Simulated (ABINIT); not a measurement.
# A GW chain in ABINIT: BN (Qingsongite), part 2 of 3

Aim: the G0W0 gap of BN (Qingsongite) on LDA, step by step.

ABINIT 10.8.3; LDA and many-body steps on it, plane waves. Known limits of the many-body steps: not at the basis limit; coarse k mesh.

So far. Step 2 (Ground state): The gap is indirect, with the least direct gap 4.33 eV higher.

## Step 3: Bands along the symmetry lines

Level of this step: DFT, LDA, plane waves, norm-conserving pseudopotentials (ABINIT).

Levels along a band path, at the cheap level, show where the edges lie and whether the meshes to come will hold them.

run.abi

```
acell 3*1.0 Angstrom
rprim 
  -0.000000000000 1.807500000000 1.807500000000
  1.807500000000 0.000000000000 1.807500000000
  1.807500000000 1.807500000000 -0.000000000000
ntypat 2
znucl 5 7
natom 2
typat 1 2
xred 
  0.000000000000 0.000000000000 0.000000000000
  0.250000000000 0.250000000000 0.250000000000
pp_dirpath "pseudos"
pseudos "B.upf, N.upf"
ecut 36
iscf -2
irdden 1
kptopt 0
nkpt 50
kpt 
  0.00000000 0.00000000 0.00000000
  -0.06250000 -0.06250000 0.00000000
  -0.12500000 -0.12500000 0.00000000
  -0.18750000 -0.18750000 0.00000000
  -0.25000000 -0.25000000 0.00000000
  -0.31250000 -0.31250000 0.00000000
  -0.37500000 -0.37500000 0.00000000
  -0.43750000 -0.43750000 0.00000000
  -0.50000000 -0.50000000 0.00000000
  -0.48437500 -0.48437500 0.03125000
  -0.46875000 -0.46875000 0.06250000
  -0.45312500 -0.45312500 0.09375000
  -0.43750000 -0.43750000 0.12500000
  -0.42187500 -0.42187500 0.15625000
  -0.40625000 -0.40625000 0.18750000
  -0.39062500 -0.39062500 0.21875000
  -0.37500000 -0.37500000 0.25000000
  -0.37500000 0.00000000 0.37500000
  -0.32812500 0.00000000 0.32812500
  -0.28125000 0.00000000 0.28125000
  -0.23437500 0.00000000 0.23437500
  -0.18750000 0.00000000 0.18750000
  -0.14062500 0.00000000 0.14062500
  -0.09375000 0.00000000 0.09375000
  -0.04687500 0.00000000 0.04687500
  0.00000000 0.00000000 0.00000000
  0.00000000 0.00000000 0.06250000
  0.00000000 0.00000000 0.12500000
  0.00000000 0.00000000 0.18750000
  0.00000000 0.00000000 0.25000000
  0.00000000 0.00000000 0.31250000
  0.00000000 0.00000000 0.37500000
  0.00000000 0.00000000 0.43750000
  -0.00000000 -0.00000000 0.50000000
  -0.06250000 -0.03125000 0.46875000
  -0.12500000 -0.06250000 0.43750000
  -0.18750000 -0.09375000 0.40625000
  -0.25000000 -0.12500000 0.37500000
  -0.31250000 -0.15625000 0.34375000
  -0.37500000 -0.18750000 0.31250000
  -0.43750000 -0.21875000 0.28125000
  -0.50000000 -0.25000000 0.25000000
  -0.50000000 -0.28125000 0.21875000
  -0.50000000 -0.31250000 0.18750000
  -0.50000000 -0.34375000 0.15625000
  -0.50000000 -0.37500000 0.12500000
  -0.50000000 -0.40625000 0.09375000
  -0.50000000 -0.43750000 0.06250000
  -0.50000000 -0.46875000 0.03125000
  -0.50000000 -0.50000000 0.00000000
istwfk *1
nband 11
nbdbuf 2
tolwfr 1e-08
nstep 40
prtwf 0
prtvol 0
indata_prefix "in"
outdata_prefix "out"
tmpdata_prefix "tmp"
```

Command:

```bash
> OMP_NUM_THREADS=1 mpirun -n 4 abinit run.abi > log
```

Numbers of over 12 decimals in the logs are rounded to 6 here.

The program printed:

```text
.Version 10.8.3 of ABINIT. v10.8.2 released Aug 2026.

 Symmetries : space group F-4 3 m (#216); Bravais cF (face-center cubic)
[... echo of the input left out ...]
== DATASET  1 ==================================================================
-   mpi_nproc: 4, omp_nthreads: 1 (-1 if OMP is not activated)

--- !DatasetInfo
iteration_state: {dtset: 1, }
dimensions: {natom: 2, nkpt: 50, mband: 11, nsppol: 1, nspinor: 1, nspden: 1, mpw: 869, }
cutoff_energies: {ecut:  36.0, pawecutdg:  -1.0, }
electrons: {nelect:   8.00000000E+00, charge:   0.00000000E+00, occopt:   1.00000000E+00, tsmear:   1.00000000E-02, }

 Real(R)+Recip(G) space primitive vectors, cartesian coordinates (Bohr,Bohr^-1):
 R(1)=  0.0000000  3.4156800  3.4156800  G(1)= -0.1463837  0.1463837  0.1463837
 R(2)=  3.4156800  0.0000000  3.4156800  G(2)=  0.1463837 -0.1463837  0.1463837
 R(3)=  3.4156800  3.4156800  0.0000000  G(3)=  0.1463837  0.1463837 -0.1463837
 Unit cell volume ucvol=  7.9700586E+01 bohr^3
 Angles (23,13,12)=  6.00000000E+01  6.00000000E+01  6.00000000E+01 degrees

 getcut: wavevector=  0.0000  0.0000  0.0000  ngfft=  30  30  30
         ecut(hartree)=     36.000   => boxcut(ratio)=   2.30194

 getcut : COMMENT -
  Note that boxcut > 2.2 ; recall that boxcut=Gcut(box)/Gcut(sphere) = 2
  is sufficient for exact treatment of convolution.
  Such a large boxcut is a waste : you could raise ecut
  e.g. ecut=   47.690509 Hartrees makes boxcut=2

--- Pseudopotential description ------------------------------------------------
- B Generated using ONCVPSP code by D. R. Hamann
-  5.00000   3.00000  180309                  znucl, zion, pspdat
12 -1012 1 -1 1498                            pspcod,pspxc,lmax,lloc,mmax
     nproj     2     2
  pspatm : epsatm=    3.19369156
         --- l  ekb(1:nproj) -->
             0    8.437831    1.245441
             1   -3.670611   -0.766497
 pspatm: atomic psp has been read  and splines computed

- N Generated using ONCVPSP code by D. R. Hamann
-  7.00000   5.00000  180309                  znucl, zion, pspdat
12 -1012 1 -1 1058                            pspcod,pspxc,lmax,lloc,mmax
     nproj     2     2
  pspatm : epsatm=    5.30777321
         --- l  ekb(1:nproj) -->
             0    7.408032    0.617798
[...]
pspatm: atomic psp has been read  and splines computed

--------------------------------------------------------------------------------

================================================================================
 prteigrs : about to open file out_EIG
 Non-SCF case, kpt    1 (  0.00000  0.00000  0.00000), residuals and eigenvalues=
  3.45E-09  1.57E-09  3.38E-09  4.72E-09  1.44E-09  2.62E-09  5.34E-09  7.21E-09
[...]
-4.4300E-01  2.9421E-01  2.9421E-01  2.9421E-01  6.1568E-01  6.1568E-01
  6.1568E-01  6.7793E-01  1.1937E+00  1.3299E+00  1.3303E+00
[...]
2.23E-09  5.37E-10  7.67E-10  4.38E-09  4.19E-09  3.48E-09  5.05E-09  6.50E-09
[...]
-4.2437E-01  2.4954E-01  2.5311E-01  2.5311E-01  5.9149E-01  6.7162E-01
  6.7162E-01  7.1887E-01  1.0590E+00  1.2391E+00  1.3585E+00
[...]
Non-SCF case, kpt   49 ( -0.50000 -0.46875  0.03125), residuals and eigenvalues=
[...]
-2.3425E-01 -3.1224E-02  1.1029E-01  1.1091E-01  4.6209E-01  6.3842E-01
  9.4057E-01  9.4370E-01  1.0445E+00  1.2817E+00  1.5206E+00
 Non-SCF case, kpt   50 ( -0.50000 -0.50000  0.00000), residuals and eigenvalues=
[...]
-2.3467E-01 -3.2205E-02  1.1301E-01  1.1301E-01  4.5664E-01  6.3432E-01
  9.4437E-01  9.4437E-01  1.0467E+00  1.2848E+00  1.5303E+00

--- !ResultsGS
iteration_state: {dtset: 1, }
comment   : Summary of ground state results
lattice_vectors:
- [ -0.0000000,   3.4156800,   3.4156800, ]
- [  3.4156800,   0.0000000,   3.4156800, ]
- [  3.4156800,   3.4156800,  -0.0000000, ]
lattice_lengths: [   4.83050,    4.83050,    4.83050, ]
lattice_angles: [ 60.000,  60.000,  60.000, ] # degrees, (23, 13, 12)
lattice_volume:   7.9700586E+01
convergence: {deltae:  0.000E+00, res2:  0.000E+00, residm:  9.986E-09, diffor:  0.000E+00, }
etotal    :  -1.34252798E+01
entropy   :   0.00000000E+00
fermie    :   2.94210603E-01
cartesian_stress_tensor: null
pressure_GPa: null
xred      :
- [  0.0000E+00,   0.0000E+00,   0.0000E+00,  B]
- [  2.5000E-01,   2.5000E-01,   2.5000E-01,  N]
cartesian_forces: null
force_length_stats: {min: null, max: null, mean: null, }

 Integrated electronic density in atomic spheres:
 ------------------------------------------------
 Atom  Sphere_radius  Integrated_density
[...]
================================================================================

 ----iterations are completed or convergence reached----

 Mean square residual over all n,k,spin=   41.460E-10; max=  99.855E-10
 reduced coordinates (array xred) for    2 atoms
[...]
cartesian coordinates (angstrom) at end:
    1      0.000000     0.000000     0.000000
    2      0.903750     0.903750     0.903750
 length scales=  1.889726125908  1.889726125908  1.889726125908 bohr
              =  1.000000000000  1.000000000000  1.000000000000 angstroms
 prteigrs : about to open file out_EIG
 Eigenvalues (hartree) for nkpt=  50  k points:
 kpt#   1, nband= 11, wtk=  1.00000, kpt=  0.0000  0.0000  0.0000 (reduced coord)
[...]
kpt#   2, nband= 11, wtk=  1.00000, kpt= -0.0625 -0.0625  0.0000 (reduced coord)
[...]
kpt#   3, nband= 11, wtk=  1.00000, kpt= -0.1250 -0.1250  0.0000 (reduced coord)
[...]
kpt#  49, nband= 11, wtk=  1.00000, kpt= -0.5000 -0.4687  0.0313 (reduced coord)
  -0.23425   -0.03122    0.11029    0.11091    0.46209    0.63842    0.94057    0.94370
   1.04447    1.28171    1.52061
 kpt#  50, nband= 11, wtk=  1.00000, kpt= -0.5000 -0.5000  0.0000 (reduced coord)
  -0.23467   -0.03220    0.11301    0.11301    0.45664    0.63432    0.94437    0.94437
   1.04666    1.28481    1.53025

== END DATASET(S) ==============================================================
================================================================================

 -outvars: echo values of variables after computation  --------
            nband          11
             nkpt          50
          spgroup         216
 [... the other variables as echoed above ...]

 Calculation completed.
```

It took 5.5 s on 4 MPI ranks of Arm Neoverse N1, shared host; peak memory 0.23 GiB.

This step gave:

```yaml
gap: 4.420 eV
k_of_the_valence_top: 0, 0, 0
k_of_the_conduction_bottom: -0.5, -0.5, 0
least_direct_gap: 8.748 eV
```

The gap is 4.420 eV, as in the run before at this level.

The electronic bands at the labelled points (eV, zero at the top of the highest filled band; v1 is the highest filled band, c1 the lowest empty one):

```csv
point,v4,v3,v2,v1,c1,c2,c3,c4
Γ,-20.06,0.00,0.00,0.00,8.75,8.75,8.75,10.44
halfway,-18.09,-3.90,-3.03,-3.03,6.75,11.56,13.32,13.32
X,-14.39,-8.88,-4.93,-4.93,4.42,9.25,17.69,17.69
halfway,-14.31,-8.67,-6.00,-4.72,5.37,10.19,17.12,17.35
U,-14.29,-8.07,-7.73,-4.10,6.87,12.84,15.66,16.53
jump to K,-14.29,-8.07,-7.73,-4.10,6.87,12.84,15.66,16.53
halfway,-17.86,-5.70,-3.92,-1.13,10.62,10.63,11.11,13.51
Γ,-20.06,0.00,0.00,0.00,8.75,8.75,8.75,10.44
halfway,-18.57,-5.45,-1.13,-1.13,9.68,10.26,10.26,13.47
L,-15.77,-10.71,-1.95,-1.95,10.27,10.64,10.64,15.01
halfway,-15.06,-9.71,-4.81,-3.47,9.49,11.18,14.31,15.62
W,-14.06,-7.51,-7.02,-6.56,9.48,13.27,14.36,14.68
halfway,-14.23,-8.46,-5.81,-5.73,6.47,10.90,16.08,17.24
X,-14.39,-8.88,-4.93,-4.93,4.42,9.25,17.69,17.69
```

The electronic bands as a text plot (rows in eV, shown from -8.0 to 10.4 only):

```
   10.0 |  ++     +    +      ++ ++++      +++++++++++        ++
    9.3 | +        ++++     ++     +++  ++++          ++++++    +
    8.5 |++                          +++                    +
    7.7 |  +++             +
    7.0 |     ++          +
    6.2 |       ++       +                                   +
    5.4 |         +    ++                                     +
    4.7 |          ++++                                        ++
    3.9 |
    3.1 |
    2.4 |
    1.6 |
    0.8 |
    0.1 |**                        ******
   -0.7 | *                      **  *  ****
   -1.5 |  **                 ***  **    ** ****
   -2.2 |    *                   ****           *****
   -3.0 |     **            **                      **
   -3.8 |     ****        **    ***        *         **
   -4.5 |         *** ****                            **
   -5.3 |       **   **       **            *           *     ***
   -6.1 |              **   **  *                      * *  **
   -6.8 |         *           **                        ****
   -7.6 |                ***                 **          ****
         Γ           X  U|K            Γ         L        W     X
```

## Step 4: Empty states on the mesh, 6×6×6 mesh, 42 bands

The sums over transitions need many empty states on a uniform mesh; this step solves for them.

run.abi

```
acell 3*1.0 Angstrom
rprim 
  -0.000000000000 1.807500000000 1.807500000000
  1.807500000000 0.000000000000 1.807500000000
  1.807500000000 1.807500000000 -0.000000000000
ntypat 2
znucl 5 7
natom 2
typat 1 2
xred 
  0.000000000000 0.000000000000 0.000000000000
  0.250000000000 0.250000000000 0.250000000000
pp_dirpath "pseudos"
pseudos "B.upf, N.upf"
ecut 36
ngkpt 6 6 6
nshiftk 1
shiftk 0 0 0
kptopt 1
chksymbreak 0
irdden 1
istwfk *1
nband 42
prtvol 0
optdriver 6
gwr_task "HDIAGO"
paral_kgb 0
occopt 1
indata_prefix "in"
outdata_prefix "out"
tmpdata_prefix "tmp"
```

The program printed:

```text
[banner, memory and clock lines left out]
.Version 10.8.3 of ABINIT. v10.8.2 released Aug 2026.

 Symmetries : space group F-4 3 m (#216); Bravais cF (face-center cubic)
[... echo of the input left out ...]
== DATASET  1 ==================================================================
-   mpi_nproc: 4, omp_nthreads: 1 (-1 if OMP is not activated)

--- !DatasetInfo
iteration_state: {dtset: 1, }
dimensions: {natom: 2, nkpt: 16, mband: 42, nsppol: 1, nspinor: 1, nspden: 1, mpw: 869, }
cutoff_energies: {ecut:  36.0, pawecutdg:  -1.0, }
electrons: {nelect:   8.00000000E+00, charge:   0.00000000E+00, occopt:   1.00000000E+00, tsmear:   1.00000000E-02, }

.Using double precision arithmetic; gwpc =  8

- Reading GS density from: in_DEN

--- Pseudopotential description ------------------------------------------------
- B Generated using ONCVPSP code by D. R. Hamann
-  5.00000   3.00000  180309                  znucl, zion, pspdat
12 -1012 1 -1 1498                            pspcod,pspxc,lmax,lloc,mmax
     nproj     2     2
  pspatm : epsatm=    3.19369156
         --- l  ekb(1:nproj) -->
             0    8.437831    1.245441
             1   -3.670611   -0.766497
 pspatm: atomic psp has been read  and splines computed

- N Generated using ONCVPSP code by D. R. Hamann
-  7.00000   5.00000  180309                  znucl, zion, pspdat
12 -1012 1 -1 1058                            pspcod,pspxc,lmax,lloc,mmax
     nproj     2     2
  pspatm : epsatm=    5.30777321
         --- l  ekb(1:nproj) -->
             0    7.408032    0.617798
             1   -4.361519   -1.032581
 pspatm: atomic psp has been read  and splines computed

   6.80117181E+01                                ecore*ucvol(ha*bohr**3)

 Total charge density [el/Bohr^3]
)     Maximum=    5.6568E-01  at reduced coord.    0.2000    0.2000    0.4000
)     Minimum=    7.7961E-03  at reduced coord.    0.0000    0.0000    0.0000
   Integrated=    8.0000E+00

 === KS gaps after direct diagonalization ===
 Indirect band gap semiconductor
 Fundamental gap:     4.420 (eV)
   VBM:     8.006 (eV) at k: [ 0.0000E+00,  0.0000E+00,  0.0000E+00]
   CBM:    12.426 (eV) at k: [ 5.0000E-01,  5.0000E-01,  0.0000E+00]
 Direct gap:         8.748 (eV) at k: [ 0.0000E+00,  0.0000E+00,  0.0000E+00]

== END DATASET(S) ==============================================================

 -outvars: echo values of variables after computation  --------
           etotal      0.0000000000E+00
            nband          42
             nkpt          16
          spgroup         216
 [... the other variables as echoed above ...]

 Calculation completed.
```

The job ended after 8.5 s (4 MPI ranks; peak memory 0.37 GiB; 33 s of CPU time).

Numbers from this step:

* gap: 4.420 eV
* k of the valence top: 0, 0, 0
* k of the conduction bottom: 0.5, 0.5, 0
* least direct gap: 8.748 eV
* k points computed: 16
* lowest point of the top converged band, above the valence top: 88.6161 eV

On this mesh the gap is 4.420 eV.

## Step 5: Screening, 6×6×6 mesh, 34 bands, screening to 130.6 eV

The RPA dielectric matrix is built and inverted for each q.

This step: RPA screening on LDA, plane waves, norm-conserving pseudopotentials.

run.abi, as its differences from that of step 4:

```diff
@@ -20,10 +20,11 @@
 chksymbreak 0
-irdden 1
 istwfk *1
-nband 42
-prtvol 0
-optdriver 6
-gwr_task "HDIAGO"
-paral_kgb 0
 occopt 1
+irdwfk 1
+optdriver 3
+nband 34
+ecuteps 4.8
+inclvkb 2
+awtr 1
+symchi 1
 indata_prefix "in"
```

The program printed:

```text
.Version 10.8.3 of ABINIT. v10.8.2 released Aug 2026.

 Symmetries : space group F-4 3 m (#216); Bravais cF (face-center cubic)
[... echo of the input left out ...]
== DATASET  1 ==================================================================
-   mpi_nproc: 4, omp_nthreads: 1 (-1 if OMP is not activated)

--- !DatasetInfo
iteration_state: {dtset: 1, }
dimensions: {natom: 2, nkpt: 16, mband: 34, nsppol: 1, nspinor: 1, nspden: 1, mpw: 869, }
cutoff_energies: {ecut:  36.0, pawecutdg:  -1.0, }
electrons: {nelect:   8.00000000E+00, charge:   0.00000000E+00, occopt:   1.00000000E+00, tsmear:   1.00000000E-02, }

 SCREENING: Calculation of the susceptibility and dielectric matrices

 Based on a program developped by R.W. Godby, V. Olevano, G. Onida, and L. Reining.
 Incorporated in ABINIT by V. Olevano, G.-M. Rignanese, and M. Torrent.
.Using double precision arithmetic ; gwpc =  8

[... cell and pseudopotentials left out ...]
--------------------------------------------------------------------------------

 ==== K-mesh for the wavefunctions ====
 Number of points in the irreducible wedge :    16
[... list of points left out ...]
 Together with 24 symmetry operations and time-reversal symmetry
 yields   216 points in the full Brillouin Zone.

 ==== Q-mesh for the screening function ====
 Number of points in the irreducible wedge :    16
[... list of points left out ...]
 Together with 24 symmetry operations and time-reversal symmetry
 yields   216 points in the full Brillouin Zone.

 setmesh: FFT mesh size selected  =    18x   18x   18
          total number of points  =         5832

 vcoul_init : cutoff-mode = AUXILIARY_FUNCTION
 q-points for optical limit:   1
     1)      0.000010    0.000020    0.000030

- screening: taking advantage of time-reversal symmetry
- Maximum band index for partially occupied states nbvw = 4
- Remaining bands to be divided among processors   nbcw = 30
- Number of bands treated by each node ~7

 Number of electrons calculated from density =    8.0000; Expected =    8.0000
 average of density, n =  0.100376
 r_s =    1.3348
 omega_plasma =   30.5612 [eV]

 calculating chi0 at frequencies [eV] :
  1    0.000000E+00    0.000000E+00
  2    0.000000E+00    3.056116E+01

--------------------------------------------------------------------------------
  q-point number  1        q = ( 0.000000, 0.000000, 0.000000) [r.l.u.]
--------------------------------------------------------------------------------
[... chi0 elements left out ...]
 For q-point:  0.000010 0.000020 0.000030
  dielectric constant =   4.4689
  dielectric constant without local fields =   4.7876

  Average fulfillment of the sum rule on Im[epsilon] for q-point    1 :     70.91  [%]
[... wings left out ...]
  q-point number  2        q = ( 0.166667, 0.000000, 0.000000) [r.l.u.]
--------------------------------------------------------------------------------
[... chi0 elements left out ...]
  Average fulfillment of the sum rule on Im[epsilon] for q-point    2 :     90.85  [%]

 [... 14 further q-points ...]
```

The job ended after 11 s (4 MPI ranks; peak memory 0.32 GiB).

This step gave:

| Item | Value |
| --- | --- |
| ε∞ with local fields, on this mesh, along the program's q direction | 4.469 |
| the same without local fields | 4.788 |
| plasma frequency | 30.56 eV |
| plane waves in the screening matrix | 51 |

Local fields lower ε∞ by 7 %. On a Γ-centred mesh this coarse the value itself is usually too large, while a short band sum pulls it down.

[end of part 2 of 3]

[Paths, hosts, dates, memory and timing lines, banners, echoed tables and standing remarks are left out of the program output.]

[Logs are printed without paths, hosts, clocks, repeated set-up lines and the standing remarks that a program may print on its own settings, such as how far it seeks lower states.]

[Runs of the session that timed out or met a known fault of the program may be left out.]

[Hosts, paths, dates, database ids (printed as entryN), source tags and the programs' standing remarks are cut or masked in the printed files.]

[G0W0 gaps are taken among the corrected bands and points alone; a level outside them can change the order at an edge.]

[Where the unnamed code stands beside ABINIT at settings called matched, ABINIT's density can come from a denser mesh and the files from another edition; pairs whose starting gaps differed by over 0.03 eV were left out, so agreement reads better than it is.]
